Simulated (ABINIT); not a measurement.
**A GW run on Sr2GaSbO6 (I4/m) in ABINIT, with inputs changed**

Aim: change inputs of a GW run on Sr2GaSbO6 (I4/m) and see what moves.

Program: ABINIT 10.8.3. Level of theory: LDA and many-body steps on it, plane waves. Results are calculated unless marked as measured.

## Step 1: Set-up

It takes space group I4/m (No. 87, tetragonal). The conventional cell has a = 5.595 Å, b = 5.595 Å, c = 8.106 Å, α = 90.00°, β = 90.00°, γ = 90.00°. Nearest to Sr lie 12 O at 2.61 to 3.07 Å. Nearest to Ga lie 6 O at 2.00 to 2.04 Å. Nearest to Sb lie 6 O at 2.01 Å. Nearest to O lie 1 Ga at 2.00 Å and 1 Sb at 2.01 Å and 4 Sr at 2.61 to 3.07 Å. Nearest to O lie 1 Sb at 2.01 Å and 1 Ga at 2.04 Å and 4 Sr at 2.80 Å. Farther neighbours and most contacts between anions are not listed.

The cell and positions are those that the Materials Project relaxed with its own functionals (PBE, PBE+U or r2SCAN), kept fixed. Spin-orbit coupling is left out unless a step names it.

## Step 2: Screening, 2×2×2 mesh, 92 bands, screening to 87.1 eV

This step: ABINIT 10.8.3; RPA screening on LDA, plane waves, norm-conserving pseudopotentials.

The RPA dielectric matrix is built and inverted for each q.

File run.abi:

```
acell 3*1.0 Angstrom
rprim 
  -2.797294000000 2.797294000000 4.052986000000
  2.797294000000 -2.797294000000 4.052986000000
  2.797294000000 2.797294000000 -4.052986000000
ntypat 4
znucl 38 31 51 8
natom 10
typat 1 1 2 3 4 4 4 4 4 4
xred 
  0.750000000000 0.250000000000 0.500000000000
  0.250000000000 0.750000000000 0.500000000000
  0.000000000000 0.000000000000 0.000000000000
  0.500000000000 0.500000000000 0.000000000000
  0.791948000000 0.708613000000 0.500561000000
  0.291387000000 0.791948000000 0.083333333333
  0.708613000000 0.208052000000 0.916666666667
  0.208052000000 0.291387000000 0.499439000000
  0.747908000000 0.747908000000 0.000000000000
  0.252092000000 0.252092000000 0.000000000000
pp_dirpath "pseudos"
pseudos "Sr.upf, Ga.upf, Sb.upf, O.upf"
ecut 45
ngkpt 2 2 2
nshiftk 1
shiftk 0 0 0
kptopt 1
chksymbreak 0
istwfk *1
occopt 1
irdwfk 1
optdriver 3
nband 92
ecuteps 3.2
inclvkb 2
awtr 1
symchi 1
indata_prefix "in"
outdata_prefix "out"
tmpdata_prefix "tmp"
```

Started as:

```bash
OMP_NUM_THREADS=1 mpirun -n 4 abinit run.abi > log
```

Log:

```text
.Version 10.8.3 of ABINIT. v10.8.2 released Aug 2026.

 Symmetries : space group I4/m (# 87); Bravais tI (body-center tetrag.)
[... echo of the input left out ...]
== DATASET  1 ==================================================================
-   mpi_nproc: 4, omp_nthreads: 1 (-1 if OMP is not activated)

--- !DatasetInfo
iteration_state: {dtset: 1, }
dimensions: {natom: 10, nkpt: 4, mband: 92, nsppol: 1, nspinor: 1, nspden: 1, mpw: 12386, }
cutoff_energies: {ecut:  45.0, pawecutdg:  -1.0, }
electrons: {nelect:   1.00000000E+02, charge:   0.00000000E+00, occopt:   1.00000000E+00, tsmear:   1.00000000E-02, }

 SCREENING: Calculation of the susceptibility and dielectric matrices

 Based on a program developped by R.W. Godby, V. Olevano, G. Onida, and L. Reining.
 Incorporated in ABINIT by V. Olevano, G.-M. Rignanese, and M. Torrent.
.Using double precision arithmetic ; gwpc =  8

[... cell and pseudopotentials left out ...]
--------------------------------------------------------------------------------

 ==== K-mesh for the wavefunctions ====
 Number of points in the irreducible wedge :     4
[... list of points left out ...]
 Together with  8 symmetry operations and time-reversal symmetry
 yields     8 points in the full Brillouin Zone.

 ==== Q-mesh for the screening function ====
 Number of points in the irreducible wedge :     4
[... list of points left out ...]
 Together with  8 symmetry operations and time-reversal symmetry
 yields     8 points in the full Brillouin Zone.

 setmesh: FFT mesh size selected  =    45x   45x   45
          total number of points  =        91125

 vcoul_init : cutoff-mode = AUXILIARY_FUNCTION
 q-points for optical limit:   1
     1)      0.000010    0.000020    0.000030

- screening: taking advantage of time-reversal symmetry
- Maximum band index for partially occupied states nbvw = 50
- Remaining bands to be divided among processors   nbcw = 42
- Number of bands treated by each node ~10

 Number of electrons calculated from density =  100.0000; Expected =  100.0000
 average of density, n =  0.116813
 r_s =    1.2690
 omega_plasma =   32.9687 [eV]

 calculating chi0 at frequencies [eV] :
  1    0.000000E+00    0.000000E+00
  2    0.000000E+00    3.296869E+01

--------------------------------------------------------------------------------
  q-point number  1        q = ( 0.000000, 0.000000, 0.000000) [r.l.u.]
--------------------------------------------------------------------------------
[... chi0 elements left out ...]
 For q-point:  0.000010 0.000020 0.000030
  dielectric constant =   6.1327
  dielectric constant without local fields =   6.5916

  Average fulfillment of the sum rule on Im[epsilon] for q-point    1 :     22.41  [%]
[... wings left out ...]
  q-point number  2        q = ( 0.500000, 0.000000, 0.000000) [r.l.u.]
--------------------------------------------------------------------------------
[... chi0 elements left out ...]
  Average fulfillment of the sum rule on Im[epsilon] for q-point    2 :     29.10  [%]

 [... 2 further q-points ...]
```

It took 58 s on 4 MPI ranks of Arm Neoverse V1, shared host; peak memory 2.4 GiB.

Numbers from this step:

```
ε∞ with local fields, on this mesh, along the program's q direction : 6.133
the same without local fields                                       : 6.592
plasma frequency                                                    : 32.97 eV
plane waves in the screening matrix                                 : 259
```

Local fields lower ε∞ by 7 %. On a Γ-centred mesh this coarse the value itself is usually too large, while a short band sum pulls it down.

## Step 3: Base

The self-energy is evaluated for the states that the input lists, and the levels follow from it, in one-shot runs by the linearised quasiparticle equation.

This step: G0W0 on LDA, plane waves, norm-conserving pseudopotentials.

Edit run.abi of step 2 so:

```diff
@@ -31,8 +31,15 @@
 irdwfk 1
-optdriver 3
+optdriver 4
 nband 92
+gwcalctyp 0
+ecutsigx 45
+symsigma 1
+nkptgw 1
+kptgw 
+  0.0000000000 0.0000000000 0.0000000000
+bdgw 
+  49 52
 ecuteps 3.2
-inclvkb 2
-awtr 1
-symchi 1
+irdscr 1
+ppmodel 1
 indata_prefix "in"
```

Log:

```text
.Version 10.8.3 of ABINIT. v10.8.2 released Aug 2026.

 Symmetries : space group I4/m (# 87); Bravais tI (body-center tetrag.)
[... echo of the input left out ...]
== DATASET  1 ==================================================================
-   mpi_nproc: 4, omp_nthreads: 1 (-1 if OMP is not activated)

--- !DatasetInfo
iteration_state: {dtset: 1, }
dimensions: {natom: 10, nkpt: 4, mband: 92, nsppol: 1, nspinor: 1, nspden: 1, mpw: 12386, }
cutoff_energies: {ecut:  45.0, pawecutdg:  -1.0, }
electrons: {nelect:   1.00000000E+02, charge:   0.00000000E+00, occopt:   1.00000000E+00, tsmear:   1.00000000E-02, }

 SIGMA: Calculation of the GW corrections

 Based on a program developped by R.W. Godby, V. Olevano, G. Onida, and L. Reining.
 Incorporated in ABINIT by V. Olevano, G.-M. Rignanese, and M. Torrent.
.Using double precision arithmetic ; gwpc =  8

[... cell and pseudopotentials left out ...]
--------------------------------------------------------------------------------

 ==== K-mesh for the wavefunctions ====
 Number of points in the irreducible wedge :     4
[... list of points left out ...]
 Together with  8 symmetry operations and time-reversal symmetry
 yields     8 points in the full Brillouin Zone.

 ==== Q-mesh for screening function ====
 Number of points in the irreducible wedge :     4
[... list of points left out ...]
 Together with  8 symmetry operations and time-reversal symmetry
 yields     8 points in the full Brillouin Zone.

 vcoul_init : cutoff-mode = AUXILIARY_FUNCTION
 q-points for optical limit:   1
     1)      0.000010    0.000020    0.000030
 setmesh: FFT mesh size selected  =   120x  120x  120
          total number of points  =      1728000

 Number of electrons calculated from density =  100.0000; Expected =  100.0000
 average of density, n =  0.116813
 r_s =    1.2690
 omega_plasma =   32.9687 [eV]

 === KS Band Gaps ===
  >>>> For spin  1
   Minimum direct gap =   1.1864 [eV], located at k-point      :   0.0000  0.0000  0.0000
   Fundamental gap    =   1.1864 [eV], Top of valence bands at :   0.0000  0.0000  0.0000
                                       Bottom of conduction at :   0.0000  0.0000  0.0000
 SIGMA fundamental parameters:
 PLASMON POLE MODEL  1
 number of plane-waves for SigmaX                12327
 number of plane-waves for SigmaC and W            259
 number of plane-waves for wavefunctions         12327
 number of bands                                    92
 number of independent spin polarizations            1
 number of spinorial components                      1
 number of k-points in IBZ                           4
 number of q-points in IBZ                           4
 number of symmetry operations                       8
 number of k-points in BZ                            8
 number of q-points in BZ                            8
 number of frequencies for dSigma/dE                 9
 frequency step for dSigma/dE [eV]                0.25
 number of omega for Sigma on real axis              0
 max omega for Sigma on real axis  [eV]           0.00
 zcut for avoiding poles [eV]                     0.10

 EPSILON^-1 parameters (SCR file):
 dimension of the eps^-1 matrix on file            259
 dimension of the eps^-1 matrix used               259
 number of plane-waves for wavefunctions         12327
 number of bands                                    92
 number of q-points in IBZ                           4
 number of frequencies                               2
 number of real frequencies                          1
 number of imag frequencies                          1

 matrix elements of self-energy operator (all in [eV])

 Perturbative Calculation

--- !SelfEnergy_ee
iteration_state: {dtset: 1, }
kpoint     : [   0.000,    0.000,    0.000, ]
spin       : 1
KS_gap     :    1.186
QP_gap     :    2.970
Delta_QP_KS:    1.784
data: !SigmaeeData |
     Band     E0 <VxcDFT>   SigX SigC(E0)      Z dSigC/dE  Sig(E)    E-E0       E
       49   6.228 -19.734 -24.837   5.376   0.781  -0.280 -19.520   0.214   6.442
       50   6.228 -19.734 -24.837   5.376   0.781  -0.280 -19.520   0.214   6.442
       51   7.415 -18.274 -14.808  -1.032   0.821  -0.218 -16.276   1.998   9.413
       52  11.651 -10.837  -5.300  -2.980   0.864  -0.157  -8.627   2.210  13.861

== END DATASET(S) ==============================================================
================================================================================

 -outvars: echo values of variables after computation  --------
           etotal      0.0000000000E+00
            nband          92
             nkpt           4
          spgroup          87
 [... the other variables as echoed above ...]

 Calculation completed.
```

The job ended after 19 s (4 MPI ranks; peak memory 6.6 GiB).

This step gave:

- G0W0 gap on the points computed: 2.971 eV
- starting gap on the mesh: 1.186 eV
- k of the valence top: 0, 0, 0
- k of the conduction bottom: 0, 0, 0
- Z at the valence top: 0.781
- Z at the conduction bottom: 0.821
- least direct G0W0 gap on the computed points: 2.971 eV

The gap on the mesh goes from 1.19 eV to 2.97 eV, a correction of +1.78 eV.

## Step 4: Broadening of the poles

Edit run.abi of step 3 so:

```diff
@@ -44,2 +44,3 @@
 ppmodel 1
+zcut 0.01 eV
 indata_prefix "in"
```

Log:

```text
.Version 10.8.3 of ABINIT. v10.8.2 released Aug 2026.

 Symmetries : space group I4/m (# 87); Bravais tI (body-center tetrag.)
[... echo of the input left out ...]
== DATASET  1 ==================================================================
-   mpi_nproc: 4, omp_nthreads: 1 (-1 if OMP is not activated)

--- !DatasetInfo
iteration_state: {dtset: 1, }
dimensions: {natom: 10, nkpt: 4, mband: 92, nsppol: 1, nspinor: 1, nspden: 1, mpw: 12386, }
cutoff_energies: {ecut:  45.0, pawecutdg:  -1.0, }
electrons: {nelect:   1.00000000E+02, charge:   0.00000000E+00, occopt:   1.00000000E+00, tsmear:   1.00000000E-02, }

 SIGMA: Calculation of the GW corrections

 Based on a program developped by R.W. Godby, V. Olevano, G. Onida, and L. Reining.
 Incorporated in ABINIT by V. Olevano, G.-M. Rignanese, and M. Torrent.
.Using double precision arithmetic ; gwpc =  8

[... cell and pseudopotentials left out ...]
--------------------------------------------------------------------------------

 ==== K-mesh for the wavefunctions ====
 Number of points in the irreducible wedge :     4
[... list of points left out ...]
 Together with  8 symmetry operations and time-reversal symmetry
 yields     8 points in the full Brillouin Zone.

 ==== Q-mesh for screening function ====
 Number of points in the irreducible wedge :     4
[... list of points left out ...]
 Together with  8 symmetry operations and time-reversal symmetry
 yields     8 points in the full Brillouin Zone.

 vcoul_init : cutoff-mode = AUXILIARY_FUNCTION
 q-points for optical limit:   1
     1)      0.000010    0.000020    0.000030
 setmesh: FFT mesh size selected  =   120x  120x  120
          total number of points  =      1728000

 Number of electrons calculated from density =  100.0000; Expected =  100.0000
[...]
number of k-points in IBZ                           4
 number of q-points in IBZ                           4
 number of symmetry operations                       8
 number of k-points in BZ                            8
 number of q-points in BZ                            8
 number of frequencies for dSigma/dE                 9
 frequency step for dSigma/dE [eV]                0.25
 number of omega for Sigma on real axis              0
 max omega for Sigma on real axis  [eV]           0.00
 zcut for avoiding poles [eV]                     0.01

 EPSILON^-1 parameters (SCR file):
 dimension of the eps^-1 matrix on file            259
 dimension of the eps^-1 matrix used               259
 number of plane-waves for wavefunctions         12327
 number of bands                                    92
 number of q-points in IBZ                           4
 number of frequencies                               2
 number of real frequencies                          1
 number of imag frequencies                          1

 matrix elements of self-energy operator (all in [eV])

 Perturbative Calculation

--- !SelfEnergy_ee
iteration_state: {dtset: 1, }
kpoint     : [   0.000,    0.000,    0.000, ]
spin       : 1
KS_gap     :    1.186
QP_gap     :    2.971
Delta_QP_KS:    1.785
data: !SigmaeeData |
     Band     E0 <VxcDFT>   SigX SigC(E0)      Z dSigC/dE  Sig(E)    E-E0       E
       49   6.228 -19.734 -24.837   5.376   0.779  -0.284 -19.521   0.213   6.442
       50   6.228 -19.734 -24.837   5.376   0.779  -0.284 -19.521   0.214   6.442
       51   7.415 -18.274 -14.808  -1.032   0.821  -0.218 -16.276   1.998   9.413
       52  11.651 -10.837  -5.300  -2.980   0.864  -0.157  -8.628   2.209  13.860

== END DATASET(S) ==============================================================
================================================================================

 -outvars: echo values of variables after computation  --------
           etotal      0.0000000000E+00
            nband          92
             nkpt           4
          spgroup          87
 [... the other variables as echoed above ...]

 Calculation completed.
```

Run time: 19 s. Hardware: 4 MPI ranks; peak memory 6.7 GiB; 75 s of CPU time.

Numbers from this step:

- G0W0 gap on the points computed: 2.971 eV
- starting gap on the mesh: 1.186 eV
- k of the valence top: 0, 0, 0
- k of the conduction bottom: 0, 0, 0
- Z at the valence top: 0.779
- Z at the conduction bottom: 0.821
- least direct G0W0 gap on the computed points: 2.971 eV

Against G0W0 in ABINIT (2×2×2 mesh, 92 bands, screening to 87.1 eV, Godby-Needs plasmon pole), the gap moves by +0.000 eV.

## Step 5: No symmetry in the self-energy

Edit run.abi of step 4 so:

```diff
@@ -35,3 +35,3 @@
 ecutsigx 45
-symsigma 1
+symsigma 0
 nkptgw 1
@@ -44,3 +44,2 @@
 ppmodel 1
-zcut 0.01 eV
 indata_prefix "in"
```

Log:

```text
.Version 10.8.3 of ABINIT. v10.8.2 released Aug 2026.

 Symmetries : space group I4/m (# 87); Bravais tI (body-center tetrag.)
[... echo of the input left out ...]
== DATASET  1 ==================================================================
-   mpi_nproc: 4, omp_nthreads: 1 (-1 if OMP is not activated)

--- !DatasetInfo
iteration_state: {dtset: 1, }
dimensions: {natom: 10, nkpt: 4, mband: 92, nsppol: 1, nspinor: 1, nspden: 1, mpw: 12386, }
cutoff_energies: {ecut:  45.0, pawecutdg:  -1.0, }
[...]
50   6.228 -19.734 -24.837   5.375   0.781  -0.280 -19.522   0.213   6.441
       51   7.415 -18.274 -14.808  -1.032   0.821  -0.218 -16.276   1.998   9.413
       52  11.651 -10.837  -5.300  -2.980   0.864  -0.157  -8.627   2.210  13.861

== END DATASET(S) ==============================================================
================================================================================

 -outvars: echo values of variables after computation  --------
           etotal      0.0000000000E+00
            nband          92
             nkpt           4
          spgroup          87
 [... the other variables as echoed above ...]

 Calculation completed.
```

Elapsed: 31 s, on 4 MPI ranks; peak memory 7.1 GiB.

Numbers from this step:

| Property | Result |
| --- | --- |
| G0W0 gap on the points computed | 2.969 eV |
| starting gap on the mesh | 1.186 eV |
| k of the valence top | 0, 0, 0 |
| k of the conduction bottom | 0, 0, 0 |
| least direct G0W0 gap on the computed points | 2.969 eV |

Against G0W0 in ABINIT (2×2×2 mesh, 92 bands, screening to 87.1 eV, Godby-Needs plasmon pole), the gap moves by −0.002 eV.

(Continued in part 2 of 2.)

[Paths, hosts, dates, memory and timing lines, banners, echoed tables and standing remarks are left out of the program output.]

[Logs are printed without paths, hosts, clocks, repeated set-up lines and the standing remarks that a program may print on its own settings, such as how far it seeks lower states.]

[Runs of the session that timed out or met a known fault of the program may be left out.]

[Hosts, paths, dates, database ids (printed as entryN), source tags and the programs' standing remarks are cut or masked in the printed files.]

[G0W0 gaps are taken among the corrected bands and points alone; a level outside them can change the order at an edge.]

[Where the unnamed code stands beside ABINIT at settings called matched, ABINIT's density can come from a denser mesh and the files from another edition; pairs whose starting gaps differed by over 0.03 eV were left out, so agreement reads better than it is.]
